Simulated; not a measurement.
# Bands by layer and vacuum level of the (110) face of hcp Mg (16-atom slab), part 2 of 3

Aim: the bands that angle-resolved photoemission would see on the (110) face of hcp Mg (16-atom slab), and the vacuum level.

DFT, PBE, plane-wave PAW, default files, scalar-relativistic (the session's first sound run).

So far, work function, upper face (eV): step 3 (relaxation) 3.47.

### Step 4. Layer-resolved bands, DOS and potential

This is the main run. States are solved along the surface zone's path and weighed by where they lie along the normal, since photoemission sees the top layers.

File input.yaml:

```yaml
crystal:
  lattice:
    - [5.2103, 0.0, 0.0]
    - [0.0, 5.5586706568, 0.0]
    - [0.0, 0.0, 27.2325500001]
  atoms:
    - { symbol: Mg, position: [0.75, 0.3427659628, 0.7026072256] }
    - { symbol: Mg, position: [0.25, 0.6572340372, 0.7026072256] }
    - { symbol: Mg, position: [0.75, 0.8377548828, 0.648901712] }
    - { symbol: Mg, position: [0.25, 0.1622451172, 0.648901712] }
    - { symbol: Mg, position: [0.75, 0.3349790376, 0.5875885299] }
    - { symbol: Mg, position: [0.25, 0.6650209624, 0.5875885299] }
    - { symbol: Mg, position: [0.75, 0.833333333, 0.529461986] }
    - { symbol: Mg, position: [0.25, 0.166666667, 0.529461986] }
    - { symbol: Mg, position: [0.75, 0.333333333, 0.470538014] }
    - { symbol: Mg, position: [0.25, 0.666666667, 0.470538014] }
    - { symbol: Mg, position: [0.75, 0.8349790376, 0.4124114701] }
    - { symbol: Mg, position: [0.25, 0.1650209624, 0.4124114701] }
    - { symbol: Mg, position: [0.75, 0.3377548828, 0.351098288] }
    - { symbol: Mg, position: [0.25, 0.6622451172, 0.351098288] }
    - { symbol: Mg, position: [0.75, 0.8427659628, 0.2973927744] }
    - { symbol: Mg, position: [0.25, 0.1572340372, 0.2973927744] }
kpoints:
  mp_grid: { grid: [8, 8, 1] }
scf:
  occupations: { method: fermi_dirac, width: 0.05 }
  n_extra_bands: 22
hamiltonian:
  xc: pbe
  pseudopotentials: { kind: paw }
output:
  forces: true
  write_potential: true
  volumetric_format: []
  dos:
    projected: true
    de: 0.05
    e_range: [-30, 12]
    method: { smearing: { sigma: 0.15, scheme: gaussian } }
  eigenstates:
    kpoints:
      - [0.5, 0.0, 0.0]
      - [0.45, 0.0, 0.0]
      - [0.4, 0.0, 0.0]
      - [0.35, 0.0, 0.0]
      - [0.3, 0.0, 0.0]
      - [0.25, 0.0, 0.0]
      # [... 28 more points ...]
      - [0.5, 0.125, 0.0]
      - [0.5, 0.0625, 0.0]
    e_range: [-8.0, 4.0]
    unfold:
      supercell_matrix: [[1, 0, 0], [0, 1, 0], [0, 0, 1]]
      layers:
        axis: 3
        edges: [0.15051, 0.381754, 0.415637, 0.584363, 0.618244, 0.849489]
```

On the command line:

```console
dft run input.yaml --threads 4 --pin off --max-ram 14336MiB --backend cpu --events-out ev --progress --plain --runs-dir out
```

Numbers of over 12 decimals in the logs are rounded to 6 here.

What it wrote:

```text
[...]
Crystal: 16 atoms, lattice volume = 788.718 Å³
Basis set: ecut = 420 eV, 15449 PW (Γ), exchange–correlation on 72×80×384 points (8 copies of the dense FFT grid, shifted against one another)
Bands: 102, of which v1, the nominal top of the filled ones, is band 80 counted from 1 (79 counted from 0)
Symmetry: 8 space group operations
[...]
k-points: 25 of 64
[...]
SCF iter   1: F=—  HF=-30778.262147 eV  |F-HF|=—  |Δ(HF+E_count)|=         —  Δρ=6.95e-4  dr2=7.31e-3  ethr=1.77e-3  ⟨swp⟩=12.7  Hψ=13740  notcnv=0  defer=107
[...]
SCF iter   6: F=-30778.263987 eV  HF=-30778.263987 eV  |F-HF|=1.22e-8  |Δ(HF+E_count)|=   1.71e-8  Δρ=2.32e-6  dr2=7.07e-8  ethr=6.25e-11  ⟨swp⟩=23.4  Hψ=20922  notcnv=0
SCF 1 converged in 6 iterations: F = -30778.263987 eV  dr2 = 7.07e-8
[...]
WARN: The input density's exchange-correlation potential varies sharply where the density is thin. Do not read a vacuum level from v_tot or v_xc, or from such a field of the output density. On a cell that repeats whose density bears no net charge and no dipole along the vacuum's axis use v_es (v_loc + v_h of the components); under efield.dipole_correction with no amplitude use v_es + v_field, which holds any external [...]
SCF converged after 6 iterations
Free energy (F): -30778.263987 eV
[...]
Internal energy: -30778.207663 eV  (E = F + TS)
E sigma→0 (E₀):  -30778.235825 eV
Entropy (-TS):   -0.056324 eV (-3.520 meV/atom)
Fermi energy:    0.840415 eV
[...]
--- Forces (eV/Å), atoms counted from 1 ---
  atom   1  Mg    -0.00000000    -0.01807123    -0.00147666
  atom   2  Mg     0.00000000     0.01807123    -0.00147666
  atom   3  Mg     0.00000000     0.03093292    -0.01144286
  atom   4  Mg    -0.00000000    -0.03093292    -0.01144286
  atom   5  Mg    -0.00000000     0.00566606     0.03990000
  atom   6  Mg    -0.00000000    -0.00566606     0.03990000
  atom   7  Mg    -0.00000000     0.03360845     0.00162732
  atom   8  Mg     0.00000000    -0.03360845     0.00162732
  atom   9  Mg    -0.00000000     0.03360845    -0.00162732
  atom  10  Mg     0.00000000    -0.03360845    -0.00162732
  atom  11  Mg     0.00000000     0.00566606    -0.03990000
  atom  12  Mg     0.00000000    -0.00566606    -0.03990000
  atom  13  Mg     0.00000000     0.03093292     0.01144286
  atom  14  Mg    -0.00000000    -0.03093292     0.01144286
  atom  15  Mg    -0.00000000    -0.01807123     0.00147666
  atom  16  Mg     0.00000000     0.01807123     0.00147666
  max |Σ_I F_I| component: 5.20e-18 eV/Å
--- Band table (eV; the first three rows and the last of 25) ---
  k-point 0: bands = [... 76 lower, -0.1510, 0.1666, 0.3542, 0.4755, 0.6554, 1.0804, 1.2079, 1.6871, ... 18 higher]
  k-point 1: bands = [... 76 lower, 0.0882, 0.4182, 0.4326, 0.6069, 0.7239, 1.3242, 1.4585, 1.4803, ... 18 higher]
  k-point 2: bands = [... 76 lower, 0.1258, 0.5967, 0.9287, 1.1390, 1.2737, 1.4117, 1.6158, 1.8355, ... 18 higher]
  k-point 24: bands = [... 76 lower, -0.5938, -0.5938, -0.5938, -0.5938, 0.8471, 0.8471, 0.8471, 0.8471, ... 18 higher]
```

Elapsed: 99 s, on 4 threads of Arm Neoverse V1, shared host; peak memory 2.9 GiB.

Numbers from this step:

| Quantity | Value |
| --- | --- |
| free energy | -30778.2640 eV |
| energy at zero smearing | -30778.2358 eV |
| smearing term TS | 0.05632 eV |
| Fermi energy | 0.8404 eV |
| share of occupied states in no projected shell | 0.2586 of the occupied states in the window |
| DOS at the Fermi level | 7.109 states/eV/cell |
| work function, upper face | 3.469 eV |
| work function, lower face | 3.469 eV |

A(k,E), total over k along the path and E. Zero: Fermi level.

Values in eV⁻¹, 12 rows by 16 columns, each cell a mean:
```
4.8 5.8 5.6 5.8 6.2 6.0 4.7 4.6 3.6 4.1 4.2 2.4 3.0 4.3 3.2 4.3
3.9 3.8 6.1 6.0 4.2 5.2 6.0 5.2 5.5 5.6 3.0 2.3 2.8 3.1 5.7 4.1
4.5 5.8 5.8 4.0 3.6 4.4 5.8 4.8 4.7 2.9 2.6 2.7 1.7 2.4 3.5 4.7
6.4 4.9 3.2 4.0 3.9 4.3 4.5 6.9 5.7 3.3 2.6 2.5 3.7 2.9 3.4 5.8
5.3 4.1 4.1 4.3 5.7 5.5 4.2 2.9 3.6 4.0 3.3 3.1 1.8 3.0 4.0 5.2
1.4 3.3 3.7 4.6 4.6 2.5 1.8 1.5 1.5 3.3 2.9 3.2 3.1 3.1 3.2 1.5
1.9 1.3 1.9 2.3 1.5 2.3 1.5 1.6 2.0 2.3 4.4 3.6 4.1 4.1 3.1 2.1
1.7 2.1 2.2 1.0 0.9 1.5 2.3 1.6 1.4 1.9 2.5 4.8 5.4 3.5 2.1 1.9
2.5 2.1 0.9 0.4 0.4 0.4 1.6 2.4 2.3 2.3 2.8 3.0 2.8 3.3 2.4 2.3
2.2 1.4 1.2 1.1 1.1 1.1 1.2 2.2 2.6 2.2 1.4 0.3 0.2 0.6 1.8 2.1
0.2 0.8 1.3 1.7 1.7 1.7 1.2 0.5 0.2 0.1 0.1 0.1 0.1 0.1 0.1 0.1
0.1 0.1 0.1 0.2 0.3 0.2 0.1 0.1 0.1 0.1 0.0 0.0 0.0 0.0 0.0 0.0
```
Columns: k along the path (Å⁻¹) from 0 to 2.34 (not evenly spaced); rows upwards: E (eV) from -7.7 to 3.28.

A(k,E), top over k along the path and E. Zero: Fermi level.

Ten even steps from '_' (0.01 eV⁻¹) to '@' (2.40 eV⁻¹), each cell a mean:
```
**####**++**++****##****##--====++++****==--++%%++..::++%%++==##%%....****
--::::++**########++**####%%****++--....==##++::::==--..__..::--==++==::--
::--::--++##@@%%****====**%%####++****####**%%++==--==::..::====**@@@@--::
%%@@@@##****======::--==----##**######****==..----....++%%++::--====::%%%%
====++##**++++++--==++--====++**++++++++++==____::==--::....::..__..**--==
####++----======**++--==**##**++##@@**##====##++======..__..======##**%%##
******++**--::------==++--====++++**@@##++--..--::__..==##++....==..::****
++++**++----++==++##**==**----====::::--------..::++==--..::==--....==--++
====--====**++==++==**%%****==::::::..::--++++##==----::..::----++##++++==
::::::::--::--++++**++----..::....::------====..==::..==**==..==----==--::
____::--::----::--::::::..::..::::__________::==::++**::..::++--==--..____
::..____::::----::::::::--::--__..........::--++**==::==++==::++++==----::
....::::..::..__________..::__::....::::::..____::--**++==++++::..____....
__::::::--::..____________..--::::..________..::==++==++##++======::....__
==::::::..__..................::..::========--::..::==++==++--....::--====
..::--::..____________________..----........::--==--::......::--==----::..
--::..__..::::............::::....::--------::::....__________....::::::--
......::..________......______..::............______________________......
________........................__________________________________________
____________________..____________________________________________________
__________________________________________________________________________
__________________________________________________________________________
```
Columns: k along the path (Å⁻¹) from 0 to 2.34 (not evenly spaced); rows upwards: E (eV) from -7.7 to 3.28.

A(k,E), middle over k along the path and E. Zero: Fermi level.

Values in eV⁻¹, 12 rows by 16 columns, each cell a mean:
```
1.50 1.85 1.53 1.42 1.82 1.57 1.33 1.66 1.12 0.99 1.49 0.57 0.72 1.36 0.79 1.34
1.17 1.12 1.59 1.86 1.06 1.63 1.97 1.53 1.56 1.83 0.85 0.66 0.80 1.00 1.63 1.18
1.25 1.71 2.38 1.30 1.16 1.41 1.93 1.36 1.50 1.07 0.67 0.74 0.49 0.66 1.38 1.38
2.23 1.84 0.95 1.42 1.32 1.38 1.45 2.47 1.91 0.97 0.82 0.56 0.83 0.80 1.08 2.07
2.00 1.29 1.19 1.36 1.88 1.97 1.66 1.20 1.44 1.06 0.90 0.96 0.58 0.86 1.05 1.76
0.44 1.34 1.61 1.79 1.96 1.03 0.64 0.42 0.44 1.36 0.87 1.10 1.11 1.02 1.15 0.63
0.71 0.43 0.53 0.85 0.51 0.73 0.47 0.60 0.76 0.93 1.81 1.13 1.35 1.46 1.36 0.78
0.56 0.69 0.94 0.40 0.34 0.66 0.79 0.53 0.48 0.63 0.91 1.82 1.71 1.35 0.70 0.63
0.68 0.87 0.31 0.15 0.16 0.16 0.69 0.76 0.60 0.54 0.88 1.37 1.54 1.28 0.63 0.52
1.08 0.43 0.30 0.34 0.34 0.34 0.31 0.95 1.26 1.18 0.77 0.14 0.08 0.31 1.03 1.18
0.09 0.44 0.64 0.69 0.66 0.69 0.61 0.27 0.08 0.06 0.04 0.03 0.03 0.03 0.05 0.06
0.02 0.03 0.05 0.10 0.14 0.09 0.04 0.02 0.02 0.02 0.02 0.02 0.01 0.02 0.02 0.02
```
Columns: k along the path (Å⁻¹) from 0 to 2.34 (not evenly spaced); rows upwards: E (eV) from -7.7 to 3.28.

Peaks of A(k,E) at the labelled points: for each region the eleven nearest the zero at most, each over 6 % of that point's highest, and the highest may be left out; weight and spread sum the levels within three half widths or 0.3 eV, so near peaks share levels. Peaks of the spectral function, the first 40 of 120 rows:

```csv
point,weight on,E (eV),A (1/eV),weight near the peak,rms spread of levels (eV)
X,total,-2.62,6.51,2,0
X,total,-1.18,7.647,4,0.123
X,total,-0.94,7.857,4,0.123
X,total,-0.42,9.417,4,0.072
X,total,-0.3,9.523,4,0.072
X,total,0.1,8.282,4,0.127
X,total,0.34,8.348,4,0.127
X,total,0.64,7.729,4,0.148
X,total,1.26,7.45,2,0
X,total,1.68,12.54,4,0.025
X,total,2.78,7.109,2,0
X,top,-2.62,1.668,0.512,0
X,top,-1.18,2.017,0.804,0.111
X,top,-0.96,1.15,0.804,0.111
X,top,-0.42,2.318,0.802,0.063
X,top,0.1,2.595,1.242,0.127
X,top,0.34,2.455,1.242,0.127
X,top,0.64,2.566,1.262,0.147
X,top,1.26,2.482,0.678,0
X,top,1.68,3.822,1.219,0.025
X,top,2.78,1.711,0.47,0
X,top,3.18,2.409,1.153,0.082
X,middle,-2.62,2.479,0.764,0
X,middle,-1.16,2.125,1.648,0.11
X,middle,-0.94,4.208,1.648,0.11
X,middle,-0.3,4.718,1.637,0.06
X,middle,0.1,2.459,0.964,0.125
X,middle,0.34,1.835,0.964,0.125
X,middle,0.64,2.122,0.933,0.145
X,middle,1.26,2.163,0.578,0
X,middle,1.68,3.738,1.189,0.025
X,middle,2.78,2.852,0.839,0
X,middle,3.18,2.126,0.937,0.082
Γ,total,-1.42,9.08,3,0.048
Γ,total,-1.04,9.746,3,0.035
Γ,total,-0.66,5.368,3,0.127
Γ,total,-0.46,6.22,4,0.178
Γ,total,-0.4,6.191,4,0.178
Γ,total,-0.2,5.067,3,0.124
Γ,total,0.28,5.279,2,0.064
```

The DOS has structure finer than the step of the table below, so its rows give means over 0.25 eV, whole bins alone (the curve runs from -8.57 to 3.52 eV). Peaks (eV: height): total -4.675: 4.38, -1.875: 7.38, -0.875: 8.37, 0.725: 9.86, 2.025: 11.5, 3.225: 12.1; Mg 3s -4.675: 4.28, -1.875: 5.51; Mg 3p* 0.725: 7.21, 2.125: 9.95.

* holds the states left over by the projection beside any projected weight of its own. The DOS by E, zero at the Fermi level; means over each step; values in states/eV/cell:

```csv
E (eV),total,Mg 3s,Mg 3p*
-7.25,6.8e-5,6.8e-5,0
-7.00,0.0209,0.0208,3.8e-5
-6.75,0.494,0.493,9.5e-4
-6.50,1.12,1.12,0.00253
-6.25,1.45,1.45,0.00529
-6.00,2.28,2.27,0.0126
-5.75,2.40,2.39,0.0170
-5.50,2.40,2.37,0.0229
-5.25,3.32,3.28,0.0423
-5.00,3.21,3.16,0.0550
-4.75,4.05,3.96,0.0889
-4.50,3.74,3.64,0.102
-4.25,3.38,3.25,0.122
-4.00,4.64,4.44,0.202
-3.75,4.77,4.51,0.265
-3.50,5.07,4.71,0.363
-3.25,4.94,4.51,0.428
-3.00,4.73,4.24,0.496
-2.75,5.36,4.64,0.716
-2.50,5.79,4.85,0.934
-2.25,6.12,4.98,1.14
-2.00,6.52,5.02,1.50
-1.75,6.15,4.40,1.75
-1.50,5.82,3.69,2.13
-1.25,6.87,3.84,3.02
-1.00,7.74,3.84,3.90
-0.75,7.74,3.24,4.51
-0.50,7.45,2.72,4.72
-0.25,6.78,2.56,4.22
0.00,7.17,2.49,4.68
0.25,7.69,2.61,5.09
0.50,8.84,2.73,6.11
0.75,9.35,2.47,6.88
1.00,7.67,1.79,5.88
1.25,7.77,1.67,6.10
1.50,8.98,1.70,7.28
1.75,9.09,1.69,7.40
2.00,10.6,1.54,9.08
2.25,9.54,1.12,8.42
2.50,9.13,1.08,8.05
2.75,9.87,1.14,8.73
3.00,10.3,0.930,9.33
3.25,11.4,0.785,10.6
```

Sums over each group's atoms; a table of it gives point samples, which can step over narrow peaks. Table of DOS of the group by E, zero at the Fermi level; values in states/eV:

```csv
E (eV),other layers: Mg 3s,middle: Mg 3s,layer 1: Mg 3s,layer 3: Mg 3s,layer 2: Mg 3s
-8.53,0,0,0,0,0
-7.92,0,0,0,0,0
-7.33,0,0,0,0,0
-6.72,0.156,0.251,0.0135,0.0963,0.0464
-6.12,0.605,0.504,0.0852,0.298,0.222
-5.53,0.835,0.531,0.137,0.390,0.307
-4.92,1.15,0.851,0.347,0.316,0.487
-4.33,1.01,0.827,0.310,0.296,0.403
-3.73,1.64,1.12,0.650,0.508,0.483
-3.12,1.60,1.10,0.638,0.469,0.496
-2.52,1.84,1.18,0.726,0.549,0.563
-1.93,2.04,1.19,0.733,0.676,0.627
-1.32,1.62,0.753,0.606,0.487,0.524
-0.72,1.14,0.827,0.447,0.323,0.368
-0.12,1.01,0.542,0.417,0.311,0.281
0.07,0.885,0.714,0.332,0.324,0.229
0.47,1.11,0.522,0.570,0.235,0.303
1.07,0.655,0.373,0.216,0.207,0.231
1.68,0.720,0.395,0.271,0.172,0.277
2.27,0.368,0.276,0.149,0.0960,0.123
2.88,0.395,0.313,0.146,0.133,0.116
3.48,0.251,0.211,0.0689,0.0956,0.0861
```

This run's widths, added to any smearing of the DOS itself: Gaussian 0.35 eV, Lorentzian 0.1 eV plus 0.05 an eV of depth. Table of intensity by binding energy, zero at the Fermi level; values in % of the maximum within 13 eV:

```csv
binding energy (eV),21.2 eV,150 eV,400 eV,1486.7 eV,5950 eV
-1.0,1.95,2.03,1.89,1.78,1.75
-0.5,4.02,4.27,3.83,3.49,3.36
0.0,40.5,44.9,37.5,31.8,29.9
0.5,80.1,88.2,74.6,64.0,60.3
1.0,92.6,98.2,88.5,80.8,78.1
1.5,88.4,90.8,86.7,83.4,82.2
2.0,99.7,99.9,99.6,99.3,99.1
2.5,95.4,94.2,96.1,97.3,97.7
3.0,86.3,84.2,87.5,89.7,90.4
3.5,86.3,83.6,87.7,90.6,91.6
4.0,77.6,74.7,79.2,82.3,83.3
4.5,67.0,64.0,68.4,71.5,72.5
5.0,60.3,57.4,61.7,64.6,65.5
5.5,47.3,44.7,48.4,51.0,51.8
6.0,36.0,33.8,36.9,39.0,39.7
6.5,20.1,18.7,20.6,21.9,22.3
7.0,6.99,6.52,7.16,7.58,7.71
7.5,2.82,2.67,2.89,3.03,3.08
8.0,1.71,1.63,1.75,1.83,1.85
8.5,1.20,1.15,1.22,1.28,1.29
```

Maxima picked by a test of local sharpness, so broad peaks and shoulders can be missing; peaks within 0.45 eV of a curve's cut are left out. Valence peaks, by row:

```csv
photon energy (eV),binding energy (eV),height (% of the maximum within 13 eV),main shell,its share (%)
21.2,3.4,86.7,Mg 3s,97.2
21.2,2.05,100,Mg 3s,91.58
21.2,1,92.7,Mg 3s,76.31
150,3.35,84.17,Mg 3s,95.85
150,2,100,Mg 3s,87.79
150,0.95,98.62,Mg 3s,67.93
400,3.4,88.13,Mg 3s,97.97
400,2.05,100,Mg 3s,93.78
400,1.05,88.75,Mg 3s,82.47
1487,4.6,71.73,Mg 3s,99.77
1487,3.4,90.92,Mg 3s,99.37
1487,2.15,100,Mg 3s,98.18
5950,4.6,72.74,Mg 3s,99.94
5950,3.4,91.82,Mg 3s,99.83
5950,2.15,100,Mg 3s,99.5
```

The planar mean, electrostatic potential oscillates, so the rows of the table below give means over windows of 1.56 Å about each position, cut where the curve ends. Its maxima inside the range that stand out by 2 % of the span (Å: eV): 8.8: -2.73, 10.4: -1.50, 12.1: -2.02, 13.6: -1.87, 15.2: -2.02, 16.9: -1.50, 18.4: -2.73. Its minima: 8.1: -6.47, 9.5: -6.54, 11.2: -6.47, 12.8: -6.50, 14.5: -6.50, 16.0: -6.47, 17.7: -6.54, 19.1: -6.47.

From the Fermi level. Planar mean, electrostatic potential against z; means over each step:

```csv
z (Å),"planar mean, electrostatic potential (eV)"
0.78,3.47
2.34,3.47
3.90,3.47
5.46,3.36
7.02,0.904
8.58,-4.65
10.14,-3.76
11.70,-4.16
13.26,-4.10
14.82,-4.19
16.38,-3.89
17.94,-4.51
19.50,-2.88
21.06,2.98
22.62,3.45
24.18,3.47
25.74,3.47
```

Shapes are the site's partial DOS without matrix elements, which overweights lines from ligand s bands. Table of intensity, Mg L2,3 by emission energy less the core level's binding energy, zero at the Fermi level; read off at these points:

```csv
emission energy less the core level's binding energy (eV),"intensity, Mg L2,3 (% of the unpolarised maximum)"
-8.57,0.846
-8.28,1.04
-8.07,1.22
-7.78,1.62
-7.47,2.39
-7.17,4.36
-6.97,7.42
-6.67,15.7
-6.38,26.0
-6.17,33.3
-5.88,42.8
-5.58,49.8
-5.38,55.5
-5.08,63.8
-4.78,70.5
-4.47,72.3
-4.28,74.4
-3.98,83.7
-3.67,90.1
-3.48,91.5
-3.17,90.5
-2.88,91.6
-2.67,94.8
-2.38,99.0
-2.17,100.0
-2.08,99.6
-1.77,91.4
-1.57,83.7
-1.27,79.5
-0.97,76.0
-0.78,69.5
-0.47,58.5
-0.17,44.3
0.03,25.7
0.33,4.79
0.62,1.09
0.93,0.779
1.12,0.681
1.43,0.572
```

(Continued in part 3 of 3.)

[Logs are printed without paths, hosts, clocks, repeated set-up lines and the standing remarks that a program may print on its own settings, such as how far it seeks lower states.]

[Hosts, paths, dates, database ids (printed as entryN), source tags and the programs' standing remarks are cut or masked in the printed files.]

[Maps of the electrostatic potential energy from the program leave out the sawtooth potential of an applied field or a dipole correction, so their vacuum need not be flat; work functions include it.]
